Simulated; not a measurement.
# Re_W in Na2WO4 (Fd-3m), charge +1, part 2 of 2

Aim: the structure, spin and electronic states of Re_W in Na2WO4 (Fd-3m) with charge +1. The model is a cell of 56 host atoms with 1 W taken out and 1 Re put in.

Plane-wave PAW DFT, PBEsol; relaxation and single points of a defect supercell at fixed charge in a uniform background.

So far: The starting structure; Relaxation, PBEsol.

## Step 3: Single point on the relaxed structure

Level of this step: plane-wave PAW DFT, PBEsol; single point of a charged defect supercell on the structure relaxed with PBEsol.

This run also reports how far each state near the gap is spread.

qp1.point/input.yaml

```yaml
crystal:
  checkpoint: "../qp1.relax.run"
  host: checkpoint
total_charge: 1
basis:
  ecutwfc: 420
  xc_grid: 2
hamiltonian:
  xc: pbesol
kpoints:
  mp_grid: { grid: [1, 1, 1] }
scf:
  occupations: { method: fermi_dirac, width: 0.01 }
  max_iter: 60
output:
  forces: true
  eigenvalues: true
  charged_corrections:
    epsilon: 2.87
    static_epsilon: 6.09
    defect_position: [0.5, 0.5, 0.5]
  eigenstates: { localisation: true }
  populations: true
checkpoint:
  read: "../qp1.relax.run"
  write: "../qp1.point.run"
  compress: false
  write_wavefunctions: false
  write_every: 100000
```

On the command line:

```console
$ dft run input.yaml --threads 4 --pin off --max-ram 6594MiB --backend cpu --events-out ev --progress --plain --runs-dir out
```

Numbers of over 12 decimals in the logs are rounded to 6 here.

The program printed:

```text
[...]
crystal.checkpoint: the structure is that of <dir>, a `relax` run, at its step 4: its result, under pbesol at a charge of 1 e; 56 atoms read, 0 with a starting moment; crystal.structure_sha256 for this input is
[...]
Crystal: 56 atoms, lattice volume = 755.835 Å³
Basis set: ecut = 420 eV, 14771 PW (Γ), exchange–correlation on 128×128×128 points (8 copies of the dense FFT grid, shifted against one another)
Bands: 280, of which v1, the nominal top of the filled ones, is band 224 counted from 1 (223 counted from 0)
Symmetry: 1 space group operations
[...]
k-points: 1
[...]
Stability of the state it starts from, as read at its close in the unpolarized treatment: not read negative (Ritz values of 1 − χ₀K, real part plus size of imaginary part, from 0.99 to 1.2, by its mixing steps under no symmetry)
[...]
iter 1 solved again at ethr=3.52e-10 eV; its pass at ethr=3.10e-3 eV (dr2=1.58e-6 eV) is discarded
[...]
SCF iter   5: F=-124138.394359 eV  HF=-124138.394359 eV  |F-HF|=2.10e-8  |Δ(HF+E_count)|=   4.47e-8  Δρ=2.77e-6  dr2=4.02e-8  ethr=2.23e-11  ⟨swp⟩=3.0  Hψ=719  notcnv=0
SCF 1 converged in 5 iterations: F = -124138.394359 eV  dr2 = 4.02e-8
[...]
SCF converged after 5 iterations
Free energy (F): -124138.394359 eV
[...]
Internal energy: -124138.394359 eV  (E = F + TS)
E sigma→0 (E₀):  -124138.394359 eV
Fermi energy:    6.114366 eV
[...]
--- Forces (eV/Å), atoms counted from 1 ---
  atom   1  Na    -0.00126343    -0.00129189     0.00009488
  atom   2  Na     0.00033459     0.00027840     0.00014883
  [... 21 atoms left out ...]
  atom  24  Re     0.00024688    -0.00001469    -0.00109012
  atom  25  O      0.00070437     0.00195670    -0.00086468
  [... 3 atoms left out ...]
  atom  29  O      0.00250985     0.00116135    -0.00073408
  [... 4 atoms left out ...]
  atom  34  O      0.00234409     0.00002088     0.00006332
  [... 1 atom left out ...]
  atom  36  O      0.00018685     0.00014335    -0.00209843
  atom  37  O      0.00071752     0.00005765    -0.00325038
  [... 4 atoms left out ...]
  atom  42  O     -0.00330094     0.00432978     0.00465555
  [... 4 atoms left out ...]
  atom  47  O      0.00491847    -0.00457481     0.00398173
  [... 4 atoms left out ...]
  atom  52  O      0.00455368     0.00433249    -0.00434181
  atom  53  O     -0.00362789    -0.00430861    -0.00481217
  [... 3 atoms left out ...]
  max |Σ_I F_I| component: 3.69e-5 eV/Å
--- Charged-cell corrections in eV (Makov–Payne, q = +1.000 e, ε = 2.870 of the electrons, 6.090 with the ions) ---
[...]
E_corr1          = +0.781392  (monopole, q²α_M/2εL)
  F Makov-Payne    = n/a  (the rows are of the electrons' constant alone; dft place-levels tells what screens the charge)
[...]
--- Band table (eV) ---
[...]
--- Löwdin populations: 56 sites ---
  site symbol       q [e]
     0     Na      8.2607
     1     Na      8.2615
  [... 21 atoms left out ...]
    23     Re     13.0546
    24      O      6.7381
  [... 3 atoms left out ...]
    28      O      6.7380
  [... 4 atoms left out ...]
    33      O      6.7381
  [... 1 atom left out ...]
    35      O      6.7381
    36      O      6.7380
  [... 4 atoms left out ...]
    41      O      6.5842
  [... 4 atoms left out ...]
    46      O      6.5842
  [... 4 atoms left out ...]
    51      O      6.5840
    52      O      6.5844
  [... 3 atoms left out ...]
  spilling = 0.004581 (of n_electrons = 448.000000)
```

Run time: 4.7 s. Hardware: 4 threads of Arm Neoverse V2, shared host; peak memory 0.96 GiB; 17 s of CPU time.

From eigenstates.tsv, first k-point; energies on the run's zero. The participation number counts the atoms that a state is spread over, of 56; bands count from 0.

| spin | band | energy (eV) | occupation | participation | largest share on | share |
| --- | --- | --- | --- | --- | --- | --- |
| both | 218 | 4.390 | 2.00 | 15.1 | O40 | 0.12 |
| both | 219 | 4.390 | 2.00 | 17.2 | O40 | 0.11 |
| both | 220 | 4.391 | 2.00 | 14.6 | O33 | 0.12 |
| both | 221 | 4.454 | 2.00 | 21.3 | O51 | 0.07 |
| both | 222 | 4.454 | 2.00 | 23.5 | O56 | 0.07 |
| both | 223 | 4.454 | 2.00 | 22.4 | O54 | 0.08 |
| both | 224 | 7.770 | 0.00 | 3.6 | Re24 | 0.47 |
| both | 225 | 7.770 | 0.00 | 3.6 | Re24 | 0.47 |
| both | 226 | 9.355 | 0.00 | 53.1 | Re24 | 0.03 |
| both | 227 | 9.441 | 0.00 | 5.1 | Re24 | 0.39 |
| both | 228 | 9.441 | 0.00 | 5.1 | Re24 | 0.39 |

Under PBEsol at the zone centre alone, the highest filled state is spread over 22 of 56 atoms, and the lowest empty one, 3.32 eV above it, is spread over 4 of 56 atoms.

Löwdin populations of the atoms near the centre, and their excess over far atoms of the same element, which can also hold differences between inequivalent host sites (the log counts sites from 0):

| atom | distance from the centre (Å) | electrons | excess |
| --- | --- | --- | --- |
| Re24 | 0.01 | 13.055 | - |
| O42 | 1.73 | 6.584 | -0.148 |
| O47 | 1.73 | 6.584 | -0.148 |
| O53 | 1.74 | 6.584 | -0.148 |
| O52 | 1.74 | 6.584 | -0.148 |
| O37 | 3.68 | 6.738 | 0.006 |
| O29 | 3.68 | 6.738 | 0.006 |
| O36 | 3.68 | 6.738 | 0.006 |

From the caveats of place-levels on the PBEsol run of this state at the zone centre alone, each cut to its opening words:

- charge +1: how wide its charge is, is not read beside other atoms or cores, and a band state would take no correction
- charge +1: its only k-point is the zone centre, where a defect's energies can be off by tenths of an eV or more
- charge +1: a level lies in a band, but no band-filling correction could be formed, because of charge -2: the change also turns a spin, or the two runs' moments point [...]
- charge +1: its displacements don't fall off away from the defect: farther atoms stand 0.04 Å off the host's places

## Step 4: What came out

```
charge                                                                 : +1
total moment                                                           : none, the run has no spin polarisation
energy gained in the first finished relaxation of this state as set up : 1.81 eV, from the randomly displaced start
largest displacement from the ideal sites                              : 0.08 Å
neighbours of Re24                                                     : O 1.73, O 1.73, O 1.73, O 1.73, O 3.69, O 3.69, O 3.69, O 3.69, O 3.69, O 3.69, O 3.69, O 3.69, O 3.69, O 3.69 Å
correction by place-levels, image charge and alignment (PBEsol)        : 0.35 eV
move of Re24 off its site                                              : 0.00 Å
highest filled state at the first k-point                              : spread over 22 of 56 atoms
lowest empty state at the first k-point                                : 3.32 eV above it, spread over 4 of 56 atoms
```

In words: At charge +1 the cell relaxes by 1.81 eV from its start (a figure that depends in part on that start) in its first finished relaxation; after the last one (PBEsol) atoms stand up to 0.08 Å from the ideal sites; at the first k-point the highest filled state is spread over 22 of 56 atoms and the lowest empty one lies 3.32 eV above it. place-levels (PBEsol) holds charge +1 at 0 μB, and puts (+1/0) at 3.30 eV above the valence top, with a gap of 4.98 eV. The energy fell by 1.812 eV from the randomly displaced start; against the sites as typed, Na4 ends farthest off, by 0.08 Å, once the mean shift is taken out. Limits: sampling at the zone centre alone can move energies of charged and open-shell states by tenths of an eV or more in cells of this size; PBEsol makes the gap too small and tends to spread out bound carriers; spin–orbit coupling, which can matter with heavy atoms, is left out.

[Logs are printed without paths, hosts, clocks, repeated set-up lines and the standing remarks that a program may print on its own settings, such as how far it seeks lower states.]

[Hosts, paths, dates, database ids (printed as entryN), source tags and the programs' standing remarks are cut or masked in the printed files.]

[A defect's name tells the site on which it was built; relaxed atoms can leave that site.]

[For some hosts the program warned that the k-mesh of the response run may be too coarse for force constants and the static dielectric constant; such warnings are not shown here.]
